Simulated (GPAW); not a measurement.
## Dielectric function and optical constants of TaN

Aim: the dielectric function of TaN, and the optical constants that follow from it.

Calculated with GPAW 26.7.0; DFT, LDA, plane-wave PAW (GPAW data sets), scalar-relativistic, RPA, optical limit.

### 1. Starting point

Symmetry: P6_3mc, No. 186, hexagonal system. The conventional cell has a = 3.050 Å, b = 3.050 Å, c = 4.940 Å, α = 90.00°, β = 90.00°, γ = 120.00°. Nearest to Ta lie 4 N at 1.85 to 1.90 Å. N has 4 Ta at 1.85 to 1.90 Å nearest. Farther neighbours and most contacts between anions are not listed.

### 2. Ground state

First the ground state: is it a metal or has it a gap?

This step: DFT, LDA, plane-wave PAW (GPAW data sets), scalar-relativistic, ground state (GPAW 26.7.0).

gs.py reads:

```python
from ase import Atoms
from ase.dft.bandgap import bandgap
from gpaw import GPAW, PW, FermiDirac

atoms = Atoms(['Ta', 'Ta', 'N', 'N'],
              cell=[[3.049999999975, 0.000000000000, 0.000000000000],
                    [-1.524999999988, 2.641377481521, 0.000000000000],
                    [0.000000000000, 0.000000000000, 4.940000000000]],
              scaled_positions=[[0.666666666667, 0.333333333333, 0.500000000000],
                                [0.333333333333, 0.666666666667, 0.000000000000],
                                [0.666666666667, 0.333333333333, 0.885000000000],
                                [0.333333333333, 0.666666666667, 0.385000000000]],
              pbc=[True, True, True])
atoms.calc = GPAW(mode=PW(400), xc='LDA', kpts={'size': (8, 8, 5), 'gamma': True},
                  occupations=FermiDirac(0.05), maxiter=150, txt='gs.txt')
print('energy (eV)', atoms.get_potential_energy())
print('Fermi level (eV)', atoms.calc.get_fermi_level())
print('valence electrons', atoms.calc.get_number_of_electrons())
print('gap (eV)', bandgap(atoms.calc, output=None)[0])
print('direct gap (eV)', bandgap(atoms.calc, direct=True, output=None)[0])
atoms.calc.write('gs.gpw')
```

Command:

```bash
$ OMP_NUM_THREADS=1 python gs.py
```

Numbers of over 12 decimals in the logs are rounded to 6 here.

Log:

```text
__  _  _
 | _ |_)|_||  |
 |__||  | ||/\| - 26.7.0

Versions:
  Python: 3.12.14
  ASE:    3.29.0
  Numpy:  2.5.5
  Scipy:  1.18.1
  Libxc:  7.0.0

Input parameters:
  mode=PW(ecut=400.0),
  kpts=MonkhorstPack(size=(8, 8, 5), gamma=True),
  maxiter=150,
  occupations=Occupations(name='fermi-dirac', width=0.05, fixmagmom=False),
  xc=XC(name='LDA')

Diagonalizing LCAO Hamiltonian
Converting LCAO to pw mode

           N

           Ta
        N

        Ta

Atoms  # Å, Bohr magnetons
|   | symbol |         x |        y |        z |    initial magnetic moments |
| 0 |     Ta |  1.525000 | 0.880459 | 2.470000 | ( 0.0000,  0.0000,  0.0000) |
| 1 |     Ta | -0.000000 | 1.760918 | 0.000000 | ( 0.0000,  0.0000,  0.0000) |
| 2 |      N |  1.525000 | 0.880459 | 4.371900 | ( 0.0000,  0.0000,  0.0000) |
| 3 |      N | -0.000000 | 1.760918 | 1.901900 | ( 0.0000,  0.0000,  0.0000) |

Unit cell  # Å
| periodic |         x |        y |        z |  lengths |     angles |
|      yes |  3.050000 | 0.000000 | 0.000000 | 3.050000 |  90.000000 |
|      yes | -1.525000 | 2.641377 | 0.000000 | 3.050000 |  90.000000 |
|      yes |  0.000000 | 0.000000 | 4.940000 | 4.940000 | 120.000000 |

Number of symmetries: 6
Symmetry operations  # r_c * U_cc + t_c -> r_c
|   | kind |            matrix            |
| 0 |  σ   |  1, 1, 0,  0,-1, 0,  0, 0, 1 |
| 1 |  E   |  1, 0, 0,  0, 1, 0,  0, 0, 1 |
| 2 |  C3  |  0, 1, 0, -1,-1, 0,  0, 0, 1 |
| 3 |  σ   |  0,-1, 0, -1, 0, 0,  0, 0, 1 |
| 4 |  σ   | -1, 0, 0,  1, 1, 0,  0, 0, 1 |
| 5 |  C3  | -1,-1, 0,  1, 0, 0,  0, 0, 1 |

BZ-sampling:
  Number of BZ points: 320
  Number of IBZ points: 40

  Monkhorst-Pack size: [8, 8, 5]
  Monkhorst-Pack shift: [0.0625, 0.0625, 0.0]

K-points  # in reciprocal-cell coordinates
|     |                                coordinates |     weight |
|   0 | (  0.00000000,   0.00000000,   0.00000000) | 0.00312500 |
|   1 | (  0.00000000,   0.00000000,   0.20000000) | 0.00625000 |
|   2 | (  0.00000000,   0.00000000,   0.40000000) | 0.00625000 |
|   3 | (  0.12500000,   0.00000000,  -0.40000000) | 0.01875000 |
|   4 | (  0.12500000,   0.00000000,  -0.20000000) | 0.01875000 |
|   5 | (  0.12500000,   0.00000000,   0.00000000) | 0.01875000 |
|   6 | (  0.12500000,   0.00000000,   0.20000000) | 0.01875000 |
|   7 | (  0.12500000,   0.00000000,   0.40000000) | 0.01875000 |
|   8 | (  0.25000000,  -0.12500000,   0.00000000) | 0.01875000 |
|   9 | (  0.25000000,  -0.12500000,   0.20000000) | 0.03750000 |
| ... |                                            |            |
|  39 | (  0.50000000,   0.50000000,   0.40000000) | 0.01875000 |

Plane wave coefficients: 740
Cutoff: 400.0 eV

Spin-components: 1 (collinear spins)
Bands:           26
Projectors:      22
Spin-degeneracy: 2
Datatype:        complex128

Parallelization:
  kpt:    1
  domain: 1
  band:   1

Density:
  Valence electrons: 36.0
  Components: 1
  Grid points: [15 15 24]
  Charge: 0.0  # |e|

Potential:
  Grid points: [15 15 24]

species:
  Ta:
    name:    Tantalum
    id:
    Z:       73.0
    valence: 13
    core:    60
    charge:  0.0  # [|e|]
    compensation charges:
      type: gauss
      rc: 0.42  # [Å]
      lmax: 2
    cutoffs:
      filter: 2.36  # [Å]
      core: 3.45  # [Å]
    projectors
    | kind |    occ | energy [eV] | rcut [Å] |
    |   5s |  2.000 |     -72.979 |    1.365 |
    |   6s |  2.000 |      -5.599 |    1.365 |
    |   5p |  6.000 |     -39.590 |    1.349 |
    |   6p |  0.000 |      -1.483 |    1.349 |
    |   5d |  3.000 |      -3.794 |    1.307 |
    |    d |        |      23.417 |    1.307 |

    Using partial waves for Ta as LCAO basis

  N:
    name:    Nitrogen
    id:
    Z:       7.0
    valence: 5
    core:    2
    charge:  0.0  # [|e|]
    compensation charges:
      type: gauss
      rc: 0.18  # [Å]
      lmax: 2
    cutoffs:
      filter: 1.11  # [Å]
      core: 0.96  # [Å]
    projectors
    | kind |    occ | energy [eV] | rcut [Å] |
    |   2s |  2.000 |     -18.420 |    0.603 |
    |   2p |  3.000 |      -7.237 |    0.529 |
    |    s |        |       8.791 |    0.603 |
    |    p |        |      19.974 |    0.529 |
    |    d |        |       0.000 |    0.577 |

    Using partial waves for N as LCAO basis

Reference energy: -850786.388051  # eV

eigensolver:
  PPCG
  Converge bands: occupied
  niter=2

density mixing:
  MSR1-Mixer
  Pratt-step length: 0.05
  Maximum mixing coefficient: 0.75
  Old densities: 10
  SVD Regularization: 0.005
  Good broyden scale: 1.0
  Trust region scale: 1.0
  Backstep threshold: 4.0
  History deletion threshold: 6.0
  Fourier metric: weight=20.0, sigma=0.015

occupation numbers:
  Fermi-Dirac:
    width: 0.0500  # eV

poisson solver:
  ecut: 3200.0  # eV

xc functional:
  name: None

convergence criteria:
- Maximum [total energy] change in last 3 cyles: 0.0005 eV / valence electron
- Maximum integral of absolute [dens]ity change: 0.0001 electrons / valence electron
- Maximum integral of absolute [eigenst]ate change: 4e-08 eV^2 / valence electron
maximum number of iterations: 150

SCF iterations
|iter     |      energy | eigst |  dens |
|iter:   1||  -39.622226 | +0.39 |       |
|iter:   2||  -38.596186 | -1.44 | -0.93 |
|iter:   3||  -35.693783 | -0.31 | -0.99 |
|iter:   4||  -35.669255 | -2.74 | -1.68 |
|iter:   5||  -35.665090 | -2.98 | -1.98 |
|iter:   6||  -35.665324c| -4.73 | -3.01 |
|iter:   7||  -35.665383c| -5.98 | -3.40 |
|iter:   8||  -35.665382c| -7.12 | -4.07c|
|iter:   9||  -35.665382c| -7.74c| -5.03c|

Converged in 9 steps
SCF loop duration: 8.128 s (0.903 s/step)
Energy contributions relative to reference atoms: (reference = -850786.388051)

Energy contributions:
  Kinetic:         158.529442
  Coulomb:        -134.132972
  Zero:             -0.695505
  External:          0.000000
  Xc:              -59.358385
  Entropy:          -0.015924
  Spinorbit:         0.000000
  ----------------------------
  Free energy:     -35.673344
  Extrapolated:    -35.665382

dipole moment: (-0.000012, 0.000003, -15.481770)  # |e|*Ang

Fermi level: 15.838
Eigenvalues  # (at kpt = [0.000, 0.000, 0.000])
| band index |      eig [eV] | occ [0-2] |
|          0 |       -52.249 |     2.000 |
|        ... |               |           |
|         11 |         7.136 |     2.000 |
|         12 |         7.445 |     2.000 |
|         13 |         8.064 |     2.000 |
|         14 |         8.064 |     2.000 |
|         15 |         8.379 |     2.000 |
|         16 |        14.949 |     2.000 |
|         17 |        14.949 |     2.000 |
|         18 |        15.421 |     2.000 |
|         19 |        18.062 |     0.000 |
|         20 |        18.435 |     0.000 |
|         21 |        18.435 |     0.000 |
|         22 |        20.409 |     0.000 |
|         23 |        21.404 |     0.000 |
|         24 |        22.593 |     0.000 |
|         25 |        22.593 |     0.000 |

No gap
No difference between direct/indirect transitions

--- standard output ---
energy (eV) -35.665382
Fermi level (eV) 15.838140
valence electrons 36.0
gap (eV) 0.0
direct gap (eV) 0.0
```

Elapsed: 11 s, on 1 thread of Intel Xeon Platinum 8375C at 2.90GHz (Ice Lake), shared host; peak memory 0.15 GiB.

Numbers from this step:

```
energy       : -35.67 eV
Fermi energy : 15.84 eV
electrons    : 36
```

There are states at the Fermi level within the smearing, so the occupations stay smeared and the carriers get a Drude term.

### 3. Bands for the response

The response needs many more empty bands than the density does.

This step: DFT, LDA, plane-wave PAW (GPAW data sets), scalar-relativistic, bands at fixed density (GPAW 26.7.0).

nscf.py reads:

```python
from ase.dft.bandgap import bandgap
from gpaw import GPAW, FermiDirac

calc = GPAW('gs.gpw').fixed_density(kpts={'size': (12, 12, 12), 'gamma': True}, nbands=46, convergence={'bands': 40},
                                    occupations=FermiDirac(0.05), txt='nscf.txt')
print('gap (eV)', bandgap(calc, output=None)[0])
print('direct gap (eV)', bandgap(calc, direct=True, output=None)[0])
print('top band over the Fermi level (eV)', min(calc.get_eigenvalues(kpt=k)[39] for k in range(len(calc.get_ibz_k_points()))) - calc.get_fermi_level())
calc.write('full.gpw', mode='all')
```

Command:

```bash
$ OMP_NUM_THREADS=1 python nscf.py
```

Log:

```text
Diagonalizing LCAO Hamiltonian
Converting LCAO to pw mode
convergence criteria:
- Maximum integral of absolute [eigenst]ate change: 4e-08 eV^2 / valence electron
maximum number of iterations: 150

SCF iterations
|iter     |      energy | eigst |  dens |
|iter:   1||             | +2.67 |       |
|iter:   2||             | +1.63 |       |
|iter:   3||             | +0.69 |       |
|iter:   4||             | -0.35 |       |
|iter:   5||             | -1.31 |       |
|iter:   6||             | -2.41 |       |
|iter:   7||             | -3.34 |       |
|iter:   8||             | -4.44 |       |
|iter:   9||             | -5.38 |       |
|iter:  10||             | -6.48 |       |
|iter:  11||             | -7.27 |       |
|iter:  12||             | -7.74c|       |
SCF steps: 12
  __  _  _
 | _ |_)|_||  |
 |__||  | ||/\| - 26.7.0

Versions:
  Python: 3.12.14
  ASE:    3.29.0
  Numpy:  2.5.5
  Scipy:  1.18.1
  Libxc:  7.0.0

Input parameters:
  mode=PW(ecut=400.0),
  convergence={'bands': 40},
  gpts=array([15, 15, 24]),
  kpts=MonkhorstPack(size=(12, 12, 12), gamma=True),
  maxiter=150,
  nbands=46,
  occupations=Occupations(name='fermi-dirac', width=0.05, fixmagmom=False),
  parallel={},
  xc=XC(name='LDA')

--- standard output ---
gap (eV) 0.0
direct gap (eV) 0.0
top band over the Fermi level (eV) 24.044879
```

It took 97 s on 1 thread; peak memory 0.29 GiB.

### 4. Dielectric function, RPA

Transitions between filled and empty bands, summed over the zone, give the optical response, so mesh, band count and broadening shape it.

The induced potential is part of this response.

This step: DFT, LDA, plane-wave PAW (GPAW data sets), scalar-relativistic, RPA, optical limit (GPAW 26.7.0).

df.py reads:

```python
from gpaw.response.df import DielectricFunction

df = DielectricFunction('full.gpw', frequencies={'type': 'nonlinear', 'domega0': 0.03, 'omega2': 8},
                        ecut=50,
                        eta=0.15,
                        nbands=40,
                        rate=0.05,
                        txt='df.txt')
for direction in ['x', 'z']:
    df.get_dielectric_function(xc='RPA', direction=direction, filename=f'df_{direction}.csv')
```

Command:

```bash
$ OMP_NUM_THREADS=1 python df.py
```

Log:

```text
Using integrator: PointIntegrator
NonLinearFrequencyDescriptor(from 0.000 to 96.040 eV, 537 points)
Nonperiodic BCs:  [False False False]
Using integrator: PointIntegrator
NonLinearFrequencyDescriptor(from 0.000 to 96.040 eV, 537 points)
Nonperiodic BCs:  [False False False]
Using integrator: PointIntegrator

Calculating chi0 body with:
    Ground state adapter containing:
    Number of spins: 1
    Number of kpoints: 1728
    Number of irreducible kpoints: 193
    Number of completely occupied states: 16
    Number of partially occupied states: 20

    Linear response parametrization:
    q_c: [0.0, 0.0, 0.0]
    Number of frequency points: 537
    Planewave cutoff: 50.0
    Number of bands: 40
    Number of planewaves: 35
    Broadening (eta): 0.15

Integrating chi0 body.

Symmetries of q_c:
    Direct symmetries (Uq -> q): 6
    Indirect symmetries (TUq -> q): 6
In total 12 allowed symmetries.

193 groups of equivalent kpoints. 88.831019% reduction.

Integral kind: spectral function

Calculating chi0 optical extensions with:
    Ground state adapter containing:
    Number of spins: 1
    Number of kpoints: 1728
    Number of irreducible kpoints: 193
    Number of completely occupied states: 16
    Number of partially occupied states: 20

    Linear response parametrization:
    Number of frequency points: 537
    Planewave cutoff: 50.0
    Number of bands: 40
    Number of planewaves: 35
    Broadening (eta): 0.15
Integrating chi0 head and wings.

Symmetries of q_c:
    Direct symmetries (Uq -> q): 6
    Indirect symmetries (TUq -> q): 6
In total 12 allowed symmetries.

193 groups of equivalent kpoints. 88.831019% reduction.

Integral kind: spectral function wings

Calculating drude chi0 with:
    Number of frequency points:537
    Plasma frequency decay rate: 0.05 eV

    Ground state adapter containing:
    Number of spins: 1
    Number of kpoints: 1728
    Number of irreducible kpoints: 193
    Number of completely occupied states: 16
    Number of partially occupied states: 20

Symmetries of q_c:
    Direct symmetries (Uq -> q): 6
    Indirect symmetries (TUq -> q): 6
In total 12 allowed symmetries.

193 groups of equivalent kpoints. 88.831019% reduction.

Integral kind: intraband
Plasma frequency:
[[6.82-0.j 0.  -0.j 0.  -0.j]
 [0.  -0.j 6.82-0.j 0.  -0.j]
 [0.  +0.j 0.  -0.j 8.42+0.j]]
```

Elapsed: 19 s, on 1 thread; peak memory 0.27 GiB.

The Im ε has structure finer than the step of the table below, so its rows give means over 0.5 eV, whole bins alone (the curve runs from 0.305 to 24.0 eV). Peaks (eV: height): E ∥ x 1.08: 39.7, 8.03: 8.61; E ∥ z 1.08: 62.6, 8.89: 9.48.

Sum at mesh points, not converged in k. Table of Im ε by photon energy; means over each step:

```tsv
photon energy (eV)	E ∥ x	E ∥ z
1.0	34.8	54.5
1.5	27.4	39.4
2.0	23.1	21.4
2.5	23.5	16.2
3.0	14.4	7.46
3.5	11.0	4.37
4.0	5.46	2.82
4.5	2.74	2.27
5.0	2.47	2.58
5.5	3.66	2.62
6.0	4.24	2.38
6.5	5.05	2.50
7.0	5.73	3.42
7.5	6.45	4.01
8.0	8.29	4.61
8.5	8.39	6.26
9.0	7.98	8.63
9.5	6.59	6.33
10.0	6.36	5.07
10.5	5.41	4.17
11.0	3.68	3.37
11.5	2.94	2.81
12.0	2.96	2.91
12.5	3.14	3.38
13.0	3.07	3.34
13.5	2.69	3.28
14.0	2.22	3.17
14.5	2.18	3.24
15.0	2.12	2.47
15.5	2.29	1.95
16.0	2.35	1.54
16.5	2.02	1.30
17.0	1.77	1.27
17.5	1.88	1.59
18.0	1.73	1.58
18.5	1.67	1.50
19.0	1.58	1.44
19.5	1.42	1.18
20.0	1.24	1.01
20.5	1.01	1.05
21.0	0.815	1.01
21.5	0.727	0.946
22.0	0.748	0.941
22.5	0.779	1.01
23.0	0.767	0.907
23.5	0.730	0.833
```

Values under 1 per cm are given as 1; sum at mesh points, not converged in k. The absorption coefficient by photon energy:

```tsv
photon energy (eV)	E ∥ x (1/cm)	E ∥ z (1/cm)
1.01	5.2e5	7.2e5
1.99	7.3e5	1.1e6
3.02	1.1e6	1.2e6
3.98	1.1e6	9.6e5
4.98	4.8e5	7.1e5
6.02	6.6e5	5.9e5
6.99	9.4e5	6.6e5
8.03	1.5e6	8.8e5
9.02	1.9e6	1.9e6
10.03	2.0e6	1.8e6
11.03	2.1e6	1.7e6
12.02	1.7e6	1.4e6
13.00	1.9e6	1.7e6
14.04	1.8e6	1.9e6
14.96	1.7e6	2.3e6
16.03	2.0e6	1.9e6
16.96	1.8e6	1.4e6
18.05	2.0e6	1.7e6
18.97	2.1e6	1.8e6
20.06	2.1e6	1.6e6
20.95	1.8e6	1.5e6
22.02	1.5e6	1.5e6
23.01	1.4e6	1.5e6
24.04	1.4e6	1.4e6
```

The Im ε, E ∥ x has structure finer than the step of the table below, so its rows give means over 1 eV, whole bins alone (the curve runs from 0.305 to 24.0 eV). Peaks (eV: height): without local fields 1.1: 39.8, 8.0: 8.86; with local fields 1.1: 39.7, 8.0: 8.61.

Sum at mesh points, not converged in k. The Im ε, E ∥ x by photon energy; means over each step:

```tsv
photon energy (eV)	without local fields	with local fields
1	33.8	33.6
2	24.3	23.7
3	16.0	15.8
4	5.77	6.10
5	2.77	2.75
6	4.36	4.20
7	6.05	5.71
8	8.27	7.99
9	7.98	7.79
10	6.51	6.25
11	3.93	3.82
12	3.14	2.98
13	3.23	3.02
14	2.58	2.31
15	2.45	2.15
16	2.63	2.32
17	2.05	1.83
18	1.87	1.74
19	1.60	1.57
20	1.23	1.23
21	0.837	0.833
22	0.767	0.745
23	0.793	0.765
```

The reflectivity at normal incidence has structure finer than the step of the table below, so its rows give means over 1 eV, whole bins alone (the curve runs from 0.305 to 24.0 eV). Peaks (eV: height): E ∥ x 2.8: 66.1, 3.8: 67.9, 11.0: 47.9, 16.5: 33.0, 20.7: 35.1; E ∥ z 9.3: 40.5, 15.1: 40.6, 19.3: 27.8.

Sum at mesh points, not converged in k. Reflectivity at normal incidence against photon energy; means over each step:

```tsv
photon energy (eV)	E ∥ x (%)	E ∥ z (%)
1	76.2	83.8
2	59.8	77.3
3	62.9	78.9
4	63.4	70.2
5	25.2	34.4
6	20.8	16.1
7	26.1	17.3
8	33.5	22.7
9	39.7	36.7
10	41.4	38.4
11	45.6	34.5
12	33.2	24.5
13	33.4	27.1
14	32.3	29.5
15	26.1	38.0
16	28.2	36.3
17	27.8	23.5
18	27.6	22.4
19	29.1	25.2
20	32.7	22.9
21	32.2	19.1
22	21.5	15.8
23	17.6	16.7
```

The loss function −Im 1/ε at q → 0 has structure finer than the step of the table below, so its rows give means over 1 eV, whole bins alone (the curve runs from 0.305 to 24.0 eV). Peaks (eV: height): E ∥ x 4.9: 0.444, 23.4: 1.40; E ∥ z 5.7: 0.399, 17.0: 0.810, 21.6: 1.11.

Sum at mesh points, not converged in k. Loss function −Im 1/ε at q → 0 against energy loss; means over each step:

```tsv
energy loss (eV)	E ∥ x	E ∥ z
1	0.0193	0.00986
2	0.0409	0.0219
3	0.0507	0.0307
4	0.0874	0.0876
5	0.301	0.323
6	0.164	0.351
7	0.128	0.180
8	0.110	0.140
9	0.127	0.119
10	0.148	0.184
11	0.195	0.272
12	0.301	0.334
13	0.298	0.296
14	0.378	0.302
15	0.445	0.313
16	0.403	0.467
17	0.499	0.711
18	0.526	0.620
19	0.556	0.667
20	0.638	0.915
21	0.950	0.977
22	1.30	1.05
23	1.31	1.10
```

Optical constants at common wavelengths, from n + ik = √ε:

```tsv
wavelength (nm)	n x	k x	R (%) x	1/α x	n z	k z	R (%) z	1/α z
1064	3.57	5.185	70.1	16 nm	3.91	7.298	79.8	12 nm
800	2.99	4.166	64.1	15 nm	2.78	6.473	80.2	9.8 nm
633	3.02	3.710	59.6	14 nm	1.93	5.391	79.5	9.3 nm
405	1.85	3.494	63.6	9.2 nm	0.89	3.756	79.8	8.6 nm
365	1.82	3.131	59.0	9.3 nm	0.72	3.176	77.8	9.1 nm
308	0.93	2.693	66.1	9.1 nm	0.60	2.339	70.2	10 nm
248	1.20	0.930	16.0	21 nm	0.89	1.387	35.4	14 nm
```

In reflection the computed colour is light grey: x = 0.309, y = 0.319, luminous reflectivity 67 %.

### 5. What came out

In words: At this level (LDA, RPA) TaN is a metal. The mesh is too coarse to trust the carriers' weight, the reflectivity or the colour to better than tens of per cent. In reflection the computed colour is light grey: x = 0.309, y = 0.319, luminous reflectivity 67 %. The carriers' damping of 0.05 eV is typed, not computed; it shapes the response at the lowest energies. Spin-orbit coupling is left out although heavy atoms are present. The curves end at 24 eV, about where the summed bands run out. In this version of GPAW the matrix elements of the optical limit are incomplete, which can lower ε − 1 by up to a tenth where first-row anions or d states rule, and shift it by more in d metals. GPAW's carrier term has the form −ωp²/(ω + i·rate)², which damps like twice the rate and fails at low energy, so the curves leave the lowest energies out. The sum runs over mesh points 0.20 Å⁻¹ apart with no interpolation, so peaks are partly noise of the mesh, and the Drude plasma energy, a sum over the Fermi surface, isn't converged.

[Machine, clock and banner lines and Python warnings are left out of the logs.]

[Logs are printed without paths, hosts, clocks, repeated set-up lines and the standing remarks that a program may print on its own settings, such as how far it seeks lower states.]

[Hosts, paths, dates, database ids (printed as entryN), source tags and the programs' standing remarks are cut or masked in the printed files.]
